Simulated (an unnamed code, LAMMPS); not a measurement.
## Which site? In in place of Cd in amorphous Cd12Hg24S36 (72 atoms)

Aim: make In in place of Cd at several sites of amorphous Cd12Hg24S36 (72 atoms), relax each, and compare their energies.

Main program and level: unnamed code; Kohn-Sham DFT, LDA, PAW (set soft_1), plane waves.

## 1. The starting structure

The cell holds 72 atoms: 12 Cd, 24 Hg and 36 S. Its edges and angles: a = 12.348 Å, b = 12.348 Å, c = 12.348 Å, α = 90.0°, β = 90.0°, γ = 90.0°. 72 atoms (12 Cd, 24 Hg, 36 S) placed at random at 6.45 g/cm³, melted at 2500 K for 10 ps at fixed volume with the Stillinger-Weber II-VI potential (Zhou et al., Phys. Rev. B 88, 085309 (2013)). Quenched from 2500 K to 100 K at 300 K/ps and fixed volume, held 5 ps, then minimised at fixed cell.

What the set-up can't give: The quench rate of 300 K/ps is orders of magnitude faster than experiment, which tends to freeze in extra defects. The starting topology of bonds comes from the classical model, and needn't be the one that DFT or experiment would give. The Brillouin zone is sampled at Γ only, in a cell whose shortest periodic width is 12 Å. No spin–orbit coupling is included, so levels derived from the heavy atoms are approximate.

## 2. Single point at the start

The forces at the start show how far the geometry lies from a minimum of this functional.

File input.yaml:

```yaml
crystal:
  lattice:
    - [12.3485, 0.0, 0.0]
    - [0.0, 12.3485, 0.0]
    - [0.0, 0.0, 12.3485]
  atoms:
    - { symbol: Cd, position: [0.22624, 0.71203, 0.82906] }
    - { symbol: Cd, position: [0.90549, 0.22097, 0.20793] }
    - { symbol: Cd, position: [0.28729, 0.58956, 0.3545] }
    - { symbol: Cd, position: [0.49384, 0.77999, 0.1867] }
    - { symbol: Cd, position: [0.14164, 0.3095, 0.43436] }
    - { symbol: Cd, position: [0.53414, 0.77701, 0.51259] }
    - { symbol: Cd, position: [0.95724, 0.56587, 0.95054] }
    - { symbol: Cd, position: [0.94018, 0.89495, 0.83408] }
    - { symbol: Cd, position: [0.63186, 0.27416, 0.99844] }
    - { symbol: Cd, position: [0.73685, 0.60307, 0.65144] }
    - { symbol: Cd, position: [0.34761, 0.28901, 0.19673] }
    - { symbol: Cd, position: [0.11249, 0.89453, 0.55002] }
    - { symbol: Hg, position: [0.70195, 0.75036, 0.04002] }
    - { symbol: Hg, position: [0.5882, 0.49804, 0.34918] }
    - { symbol: Hg, position: [0.16387, 0.06126, 0.15832] }
    - { symbol: Hg, position: [0.98868, 0.48946, 0.23388] }
    - { symbol: Hg, position: [0.87427, 0.05408, 0.50572] }
    - { symbol: Hg, position: [0.22669, 0.34327, 0.88775] }
    - { symbol: Hg, position: [0.10223, 0.0558, 0.85964] }
    - { symbol: Hg, position: [0.04604, 0.5776, 0.59848] }
    - { symbol: Hg, position: [0.52823, 0.55903, 0.89736] }
    - { symbol: Hg, position: [0.69918, 0.29352, 0.59721] }
    - { symbol: Hg, position: [0.81708, 0.69777, 0.29865] }
    - { symbol: Hg, position: [0.08222, 0.81146, 0.12227] }
    - { symbol: Hg, position: [0.58054, 0.97871, 0.9689] }
    - { symbol: Hg, position: [0.34184, 0.12523, 0.63553] }
    - { symbol: Hg, position: [0.2762, 0.56283, 0.06643] }
    - { symbol: Hg, position: [0.54297, 0.29276, 0.79881] }
    - { symbol: Hg, position: [0.40271, 0.46897, 0.64619] }
    - { symbol: Hg, position: [0.63504, 0.22737, 0.32083] }
    - { symbol: Hg, position: [0.92317, 0.30575, 0.73297] }
    - { symbol: Hg, position: [0.7135, 0.9783, 0.29451] }
    - { symbol: Hg, position: [0.41184, 0.87878, 0.73784] }
    - { symbol: Hg, position: [0.64927, 0.02006, 0.70343] }
    - { symbol: Hg, position: [0.38033, 0.01297, 0.34654] }
    - { symbol: Hg, position: [0.33652, 0.82672, 0.9885] }
    - { symbol: S, position: [0.10152, 0.43987, 0.04794] }
    - { symbol: S, position: [0.10234, 0.50597, 0.4077] }
    - { symbol: S, position: [0.27651, 0.02636, 0.97452] }
    - { symbol: S, position: [0.6128, 0.70215, 0.33623] }
    - { symbol: S, position: [0.65872, 0.79807, 0.68287] }
    - { symbol: S, position: [0.13057, 0.26382, 0.22346] }
    - { symbol: S, position: [0.37609, 0.64337, 0.52993] }
    - { symbol: S, position: [0.59795, 0.47504, 0.55936] }
    - { symbol: S, position: [0.0501, 0.74518, 0.92913] }
    - { symbol: S, position: [0.47106, 0.98072, 0.53013] }
    - { symbol: S, position: [0.2775, 0.74514, 0.21236] }
    - { symbol: S, position: [0.86037, 0.40826, 0.49364] }
    - { symbol: S, position: [0.87757, 0.66652, 0.50127] }
    - { symbol: S, position: [0.00108, 0.21307, 0.55769] }
    - { symbol: S, position: [0.15227, 0.06134, 0.66142] }
    - { symbol: S, position: [0.32842, 0.52613, 0.8461] }
    - { symbol: S, position: [0.79731, 0.9497, 0.97928] }
    - { symbol: S, position: [0.43315, 0.21273, 0.35739] }
    - { symbol: S, position: [0.41349, 0.4777, 0.21325] }
    - { symbol: S, position: [0.67439, 0.10976, 0.49434] }
    - { symbol: S, position: [0.18483, 0.72369, 0.63203] }
    - { symbol: S, position: [0.81309, 0.58323, 0.10594] }
    - { symbol: S, position: [0.18115, 0.93118, 0.34099] }
    - { symbol: S, position: [0.89933, 0.87817, 0.61986] }
    - { symbol: S, position: [0.52947, 0.98219, 0.19655] }
    - { symbol: S, position: [0.77598, 0.38753, 0.27354] }
    - { symbol: S, position: [0.32201, 0.30605, 0.53995] }
    - { symbol: S, position: [0.95899, 0.04542, 0.31694] }
    - { symbol: S, position: [0.46674, 0.09211, 0.80569] }
    - { symbol: S, position: [0.01874, 0.24224, 0.90173] }
    - { symbol: S, position: [0.45474, 0.17329, 0.06289] }
    - { symbol: S, position: [0.90697, 0.51054, 0.75282] }
    - { symbol: S, position: [0.53652, 0.77169, 0.89302] }
    - { symbol: S, position: [0.82381, 0.18082, 0.02393] }
    - { symbol: S, position: [0.88313, 0.86142, 0.18627] }
    - { symbol: S, position: [0.60796, 0.46554, 0.06742] }
kpoints:
  mp_grid: { grid: [1, 1, 1] }
hamiltonian:
  xc: lda
  pseudopotentials: { kind: paw, paw: { folder: soft_1 }, xc_functional: pbe }
scf:
  occupations: { method: fermi_dirac, width: 0.05 }
output:
  forces: true
```

Started as:

```sh
$ dft run input.yaml --threads 4 --pin off --max-ram 15872MiB --backend cpu --events-out ev --progress --plain --runs-dir out
```

Numbers of over 12 decimals in the logs are rounded to 6 here.

The program printed:

```text
[...]
Pseudopotentials: kind: paw
Pseudopotential: Cd, paw, valence charge 20, recommended cutoff 420 eV (normal), soft_1/Cd.paw
Pseudopotential: Hg, paw, valence charge 20, recommended cutoff 420 eV (normal), soft_1/Hg.paw
Pseudopotential: S, paw, valence charge 6, recommended cutoff 420 eV (normal), soft_1/S.paw
[... 3 lines on functional and potentials left out ...]
Crystal: 72 atoms, lattice volume = 1882.967 Å³
Basis set: ecut = 420 eV, 36785 PW (Γ)
Bands: 540, of which v1, the nominal top of the filled ones, is band 468 counted from 1 (467 counted from 0)
Symmetry: 1 space group operations
Space group: P1 (ITA 1), of the structure as read, at distance tolerance 1.2e-4 Å
k-points: 1
[... 10 lines on functional and potentials left out ...]
Initial density: superposition of atomic densities (chi_scale 0.1, normalization cell, long waves kept (reshape's long-wave potential 0.41 eV rms))
Initial wavefunctions: pseudopotential atomic-orbital guess
[...]
SCF iter   1: F=—  HF=-453298.587921 eV  |F-HF|=—  |Δ(HF+E_count)|=         —  Δρ=3.31e-2  dr2=8.21e1  ethr=3.10e-3  ⟨swp⟩=6.0  Hψ=2026  notcnv=0  defer=9
preconditioner: auto → LDOS  [metal: Δε(μ)=0.070 eV  Ē_g=9.141 eV  σ=0.050 eV  W_gap=0.33  n_scr=460 (ndim 8)  ℏωp=21.8 eV  f_vac=0.087  D(μ)=22.42/eV (n_scr^D=92)  β→1.0]
[...]
SCF iter  15: F=—  HF=-453285.550457 eV  |F-HF|=—  |Δ(HF+E_count)|=   7.43e-8  Δρ=2.64e-6  dr2=3.28e-7  ethr=7.53e-11  ⟨swp⟩=2.0  Hψ=795  notcnv=0  defer=46
SCF iter  16: F=-453285.550457 eV  HF=-453285.550457 eV  |F-HF|=4.96e-8  |Δ(HF+E_count)|=   5.17e-8  Δρ=1.19e-6  dr2=5.91e-8  ethr=1.07e-11  ⟨swp⟩=2.0  Hψ=1779  notcnv=0
SCF 1 converged in 16 iterations: F = -453285.550457 eV  dr2 = 5.91e-8
[...]
SCF converged after 16 iterations
Free energy (F): -453285.550457 eV
Harris-Foulkes:  -453285.550457 eV  (|F-HF|=4.96e-8)
Internal energy: -453285.279022 eV  (E = F + TS)
E sigma→0 (E₀):  -453285.414740 eV
Entropy (-TS):   -0.271434 eV (-3.770 meV/atom)
Fermi energy:    7.355322 eV
--- Per-component energies (eV) ---
[...]
Σ components = -453285.550457   (vs F -453285.550457, Δ=0.00e0)
--- Forces (eV/Å), atoms counted from 1 ---
  atom   1  Cd     0.03979435    -0.11396046    -0.33392305
  atom   2  Cd    -0.01630880    -0.26509401    -0.01638413
  atom   3  Cd     0.12773108    -0.30989738    -0.04037576
  atom   4  Cd    -0.24967482     0.09121232     0.20924973
[...]
atom  72  S      0.19283856     0.33173542    -0.92793427
  max |Σ_I F_I| component: 4.33e-5 eV/Å
```

Wall time 29 s (4 threads of Intel Xeon Platinum 8488C (Sapphire Rapids), shared host); peak memory 2.7 GiB; 1.8 min of CPU time.

The r.m.s. force at the start is 0.37 eV/Å.

## 3. Relaxation

The atoms are relaxed in the fixed cell, aiming at the force tolerance of the input.

File input.yaml:

```yaml
crystal:
  lattice:
    - [12.3485, 0.0, 0.0]
    - [0.0, 12.3485, 0.0]
    - [0.0, 0.0, 12.3485]
  atoms:
    [... the 72 atom lines of step 2 ...]
kpoints:
  mp_grid: { grid: [1, 1, 1] }
hamiltonian:
  xc: lda
  pseudopotentials: { kind: paw, paw: { folder: soft_1 }, xc_functional: pbe }
scf:
  occupations: { method: fermi_dirac, width: 0.05 }
output:
  forces: true
relax:
  f_tol: 0.05
  max_steps: 120
```

The program printed:

```text
[...]
Crystal: 72 atoms, lattice volume = 1882.967 Å³
Basis set: ecut = 420 eV, 36785 PW (Γ)
Bands: 562, of which v1, the nominal top of the filled ones, is band 468 counted from 1 (467 counted from 0)
Symmetry: 1 space group operations
[...]
k-points: 1
[...]
SCF iter   1: F=—  HF=-453298.593952 eV  |F-HF|=—  |Δ(HF+E_count)|=         —  Δρ=3.31e-2  dr2=8.21e1  ethr=3.10e-3  ⟨swp⟩=6.0  Hψ=2145  notcnv=0  defer=24
[...]
SCF iter  10: F=—  HF=-453285.550479 eV  |F-HF|=—  |Δ(HF+E_count)|=   6.14e-5  Δρ=5.93e-5  dr2=1.84e-4  ethr=6.27e-8  ⟨swp⟩=2.0  Hψ=784  notcnv=0  defer=68
SCF iter  11: F=-453285.550431 eV  HF=-453285.550463 eV  |F-HF|=3.16e-5  |Δ(HF+E_count)|=   1.64e-5  Δρ=2.82e-5  dr2=3.62e-5  ethr=6.68e-9  ⟨swp⟩=3.0  Hψ=1724  notcnv=0
SCF 1 converged in 11 iterations: F = -453285.550431 eV  dr2 = 3.62e-5
[...]
relax step   1: F+E_penalty+E_count = -453285.55043088 eV  Δ(F+E_penalty+E_count) = +0.000e0 eV  max|allowed force component| = 1.136e0 eV/Å  Δτ_max = 0.0000 Å  (11 SCF iters, dr2 threshold 6.25e-5 eV, accepted)
[...]
relax step   2: F+E_penalty+E_count = -453289.11232436 eV  Δ(F+E_penalty+E_count) = -3.562e0 eV  max|allowed force component| = 1.069e0 eV/Å  Δτ_max = 0.1946 Å  (8 SCF iters, dr2 threshold 8.07e-5 eV, accepted)
[...]
relax step   3: F+E_penalty+E_count = -453291.67048995 eV  Δ(F+E_penalty+E_count) = -2.558e0 eV  max|allowed force component| = 1.188e0 eV/Å  Δτ_max = 0.1951 Å  (8 SCF iters, dr2 threshold 7.15e-5 eV, accepted)
relax step   4: F+E_penalty+E_count = -453293.29393731 eV  Δ(F+E_penalty+E_count) = -1.623e0 eV  max|allowed force component| = 9.612e-1 eV/Å  Δτ_max = 0.1951 Å  (7 SCF iters, dr2 threshold 1.00e-4 eV, accepted)
relax step   5: F+E_penalty+E_count = -453294.78063412 eV  Δ(F+E_penalty+E_count) = -1.487e0 eV  max|allowed force component| = 1.845e0 eV/Å  Δτ_max = 0.1949 Å  (7 SCF iters, dr2 threshold 1.00e-4 eV, accepted)
relax step   6: F+E_penalty+E_count = -453296.21347257 eV  Δ(F+E_penalty+E_count) = -1.433e0 eV  max|allowed force component| = 9.571e-1 eV/Å  Δτ_max = 0.1999 Å  (8 SCF iters, dr2 threshold 1.00e-4 eV, accepted)
relax step   7: F+E_penalty+E_count = -453297.40379758 eV  Δ(F+E_penalty+E_count) = -1.190e0 eV  max|allowed force component| = 9.055e-1 eV/Å  Δτ_max = 0.1953 Å  (7 SCF iters, dr2 threshold 1.00e-4 eV, accepted)
relax step   8: F+E_penalty+E_count = -453298.47667487 eV  Δ(F+E_penalty+E_count) = -1.073e0 eV  max|allowed force component| = 1.506e0 eV/Å  Δτ_max = 0.1950 Å  (6 SCF iters, dr2 threshold 1.00e-4 eV, accepted)
relax step   9: F+E_penalty+E_count = -453299.45490033 eV  Δ(F+E_penalty+E_count) = -9.782e-1 eV  max|allowed force component| = 8.219e-1 eV/Å  Δτ_max = 0.1950 Å  (6 SCF iters, dr2 threshold 1.00e-4 eV, accepted)
relax step  10: F+E_penalty+E_count = -453300.09244612 eV  Δ(F+E_penalty+E_count) = -6.375e-1 eV  max|allowed force component| = 2.425e-1 eV/Å  Δτ_max = 0.1924 Å  (6 SCF iters, dr2 threshold 1.00e-4 eV, accepted)
relax step  11: F+E_penalty+E_count = -453300.62612183 eV  Δ(F+E_penalty+E_count) = -5.337e-1 eV  max|allowed force component| = 2.688e-1 eV/Å  Δτ_max = 0.1925 Å  (7 SCF iters, dr2 threshold 5.12e-6 eV, accepted)
relax step  12: F+E_penalty+E_count = -453301.09188306 eV  Δ(F+E_penalty+E_count) = -4.658e-1 eV  max|allowed force component| = 3.754e-1 eV/Å  Δτ_max = 0.1912 Å  (7 SCF iters, dr2 threshold 6.29e-6 eV, accepted)
relax step  13: F+E_penalty+E_count = -453301.46616131 eV  Δ(F+E_penalty+E_count) = -3.743e-1 eV  max|allowed force component| = 2.767e-1 eV/Å  Δτ_max = 0.1952 Å  (5 SCF iters, dr2 threshold 1.00e-4 eV, accepted)
relax step  14: F+E_penalty+E_count = -453301.85953219 eV  Δ(F+E_penalty+E_count) = -3.934e-1 eV  max|allowed force component| = 2.818e-1 eV/Å  Δτ_max = 0.1959 Å  (6 SCF iters, dr2 threshold 4.16e-5 eV, accepted)
relax step  15: F+E_penalty+E_count = -453302.22602722 eV  Δ(F+E_penalty+E_count) = -3.665e-1 eV  max|allowed force component| = 3.333e-1 eV/Å  Δτ_max = 0.1954 Å  (6 SCF iters, dr2 threshold 4.31e-5 eV, accepted)
relax step  16: F+E_penalty+E_count = -453302.59494071 eV  Δ(F+E_penalty+E_count) = -3.689e-1 eV  max|allowed force component| = 4.170e-1 eV/Å  Δτ_max = 0.1948 Å  (5 SCF iters, dr2 threshold 1.00e-4 eV, accepted)
relax step  17: F+E_penalty+E_count = -453302.85432512 eV  Δ(F+E_penalty+E_count) = -2.594e-1 eV  max|allowed force component| = 3.493e-1 eV/Å  Δτ_max = 0.1975 Å  (5 SCF iters, dr2 threshold 1.00e-4 eV, accepted)
relax step  18: F+E_penalty+E_count = -453303.06019575 eV  Δ(F+E_penalty+E_count) = -2.059e-1 eV  max|allowed force component| = 2.139e-1 eV/Å  Δτ_max = 0.1952 Å  (5 SCF iters, dr2 threshold 8.56e-5 eV, accepted)
relax step  19: F+E_penalty+E_count = -453303.27321728 eV  Δ(F+E_penalty+E_count) = -2.130e-1 eV  max|allowed force component| = 2.265e-1 eV/Å  Δτ_max = 0.1915 Å  (6 SCF iters, dr2 threshold 1.71e-5 eV, accepted)
relax step  20: F+E_penalty+E_count = -453303.49124630 eV  Δ(F+E_penalty+E_count) = -2.180e-1 eV  max|allowed force component| = 2.424e-1 eV/Å  Δτ_max = 0.1957 Å  (7 SCF iters, dr2 threshold 1.92e-5 eV, accepted)
relax step  21: F+E_penalty+E_count = -453303.63348425 eV  Δ(F+E_penalty+E_count) = -1.422e-1 eV  max|allowed force component| = 2.273e-1 eV/Å  Δτ_max = 0.1914 Å  (6 SCF iters, dr2 threshold 5.88e-5 eV, accepted)
relax step  22: F+E_penalty+E_count = -453303.72526006 eV  Δ(F+E_penalty+E_count) = -9.178e-2 eV  max|allowed force component| = 1.820e-1 eV/Å  Δτ_max = 0.1990 Å  (7 SCF iters, dr2 threshold 4.54e-5 eV, accepted)
relax step  23: F+E_penalty+E_count = -453303.78882911 eV  Δ(F+E_penalty+E_count) = -6.357e-2 eV  max|allowed force component| = 2.682e-1 eV/Å  Δτ_max = 0.2000 Å  (7 SCF iters, dr2 threshold 2.13e-5 eV, accepted)
relax step  24: F+E_penalty+E_count = -453303.83956090 eV  Δ(F+E_penalty+E_count) = -5.073e-2 eV  max|allowed force component| = 1.220e-1 eV/Å  Δτ_max = 0.0680 Å  (5 SCF iters, dr2 threshold 4.61e-5 eV, accepted)
[...]
relax step  35: F+E_penalty+E_count = -453304.44612019 eV  Δ(F+E_penalty+E_count) = -1.146e-1 eV  max|allowed force component| = 3.334e-1 eV/Å  Δτ_max = 0.1949 Å  (5 SCF iters, dr2 threshold 4.26e-5 eV, accepted)
relax step  36: F+E_penalty+E_count = -453304.56623900 eV  Δ(F+E_penalty+E_count) = -1.201e-1 eV  max|allowed force component| = 3.859e-1 eV/Å  Δτ_max = 0.1949 Å  (5 SCF iters, dr2 threshold 1.00e-4 eV, accepted)
relax step  37: F+E_penalty+E_count = -453304.69790569 eV  Δ(F+E_penalty+E_count) = -1.317e-1 eV  max|allowed force component| = 2.147e-1 eV/Å  Δτ_max = 0.1933 Å  (5 SCF iters, dr2 threshold 1.00e-4 eV, accepted)
relax step  38: F+E_penalty+E_count = -453304.79823590 eV  Δ(F+E_penalty+E_count) = -1.003e-1 eV  max|allowed force component| = 1.858e-1 eV/Å  Δτ_max = 0.1950 Å  (6 SCF iters, dr2 threshold 1.43e-5 eV, accepted)
relax step  39: F+E_penalty+E_count = -453304.88724812 eV  Δ(F+E_penalty+E_count) = -8.901e-2 eV  max|allowed force component| = 1.633e-1 eV/Å  Δτ_max = 0.2000 Å  (6 SCF iters, dr2 threshold 1.07e-5 eV, accepted)
relax step  40: F+E_penalty+E_count = -453304.95169449 eV  Δ(F+E_penalty+E_count) = -6.445e-2 eV  max|allowed force component| = 1.136e-1 eV/Å  Δτ_max = 0.1935 Å  (6 SCF iters, dr2 threshold 2.00e-5 eV, accepted)
relax step  41: F+E_penalty+E_count = -453304.99348368 eV  Δ(F+E_penalty+E_count) = -4.179e-2 eV  max|allowed force component| = 1.151e-1 eV/Å  Δτ_max = 0.1945 Å  (7 SCF iters, dr2 threshold 6.25e-6 eV, accepted)
relax step  42: F+E_penalty+E_count = -453305.01387379 eV  Δ(F+E_penalty+E_count) = -2.039e-2 eV  max|allowed force component| = 6.964e-2 eV/Å  Δτ_max = 0.0662 Å  (6 SCF iters, dr2 threshold 6.42e-6 eV, accepted)
relax step  43: F+E_penalty+E_count = -453305.02807714 eV  Δ(F+E_penalty+E_count) = -1.420e-2 eV  max|allowed force component| = 1.207e-1 eV/Å  Δτ_max = 0.0542 Å  (8 SCF iters, accepted)
relax step  44: F+E_penalty+E_count = -453305.00965247 eV  Δ(F+E_penalty+E_count) = +1.842e-2 eV  max|allowed force component| = 1.244e-1 eV/Å  Δτ_max = 0.2000 Å  (7 SCF iters, dr2 threshold 5.33e-6 eV, rejected (line search))
[...]
relax step  45: F+E_penalty+E_count = -453305.04502012 eV  Δ(F+E_penalty+E_count) = -1.694e-2 eV  max|allowed force component| = 2.854e-2 eV/Å  Δτ_max = 0.0976 Å  (8 SCF iters, accepted)
SCF converged after 8 iterations
Free energy (F): -453305.045020 eV
[...]
Internal energy: -453305.044465 eV  (E = F + TS)
E sigma→0 (E₀):  -453305.044742 eV
Entropy (-TS):   -0.000556 eV (-0.008 meV/atom)
Fermi energy:    7.557405 eV
[...]
Σ components = -453305.045020   (vs F -453305.045020, Δ=0.00e0)
--- Forces (eV/Å), atoms counted from 1 ---
  atom   1  Cd     0.00035060     0.00223131    -0.01389361
  atom   2  Cd     0.00237532     0.01086960     0.01926052
  atom   3  Cd    -0.00896898    -0.00362852    -0.01056270
  atom   4  Cd     0.00596625    -0.00839784    -0.00083469
[...]
atom  72  S      0.00210410     0.00411900     0.00814686
  max |Σ_I F_I| component: 6.22e-5 eV/Å
--- Relaxed structure (45 steps of the walk, 44 accepted, 0 SCFs on fresh bases) ---
  F+E_penalty+E_count = -453305.04502012 eV   max|allowed force component| = 2.854e-2 eV/Å
  atoms:
    - { symbol: Cd, position: [0.237083, 0.705876, 0.799675] }
    - { symbol: Cd, position: [0.830456, 0.279515, 0.230342] }
    - { symbol: Cd, position: [0.294235, 0.596354, 0.344599] }
    - { symbol: Cd, position: [0.475147, 0.789720, 0.195705] }
[...]
- { symbol: S, position: [0.664309, 0.474574, -0.042359] }
```

It took 8.8 min on 4 threads; peak memory 2.8 GiB.

The relaxation converged after 45 steps, 19.5 eV below its start, with a largest force component of 0.029 eV/Å.

(Continued in part 2 of 3.)

[Logs are printed without paths, hosts, clocks, repeated set-up lines and the standing remarks that a program may print on its own settings, such as how far it seeks lower states.]

[Hosts, paths, dates, database ids (printed as entryN), source tags and the programs' standing remarks are cut or masked in the printed files.]
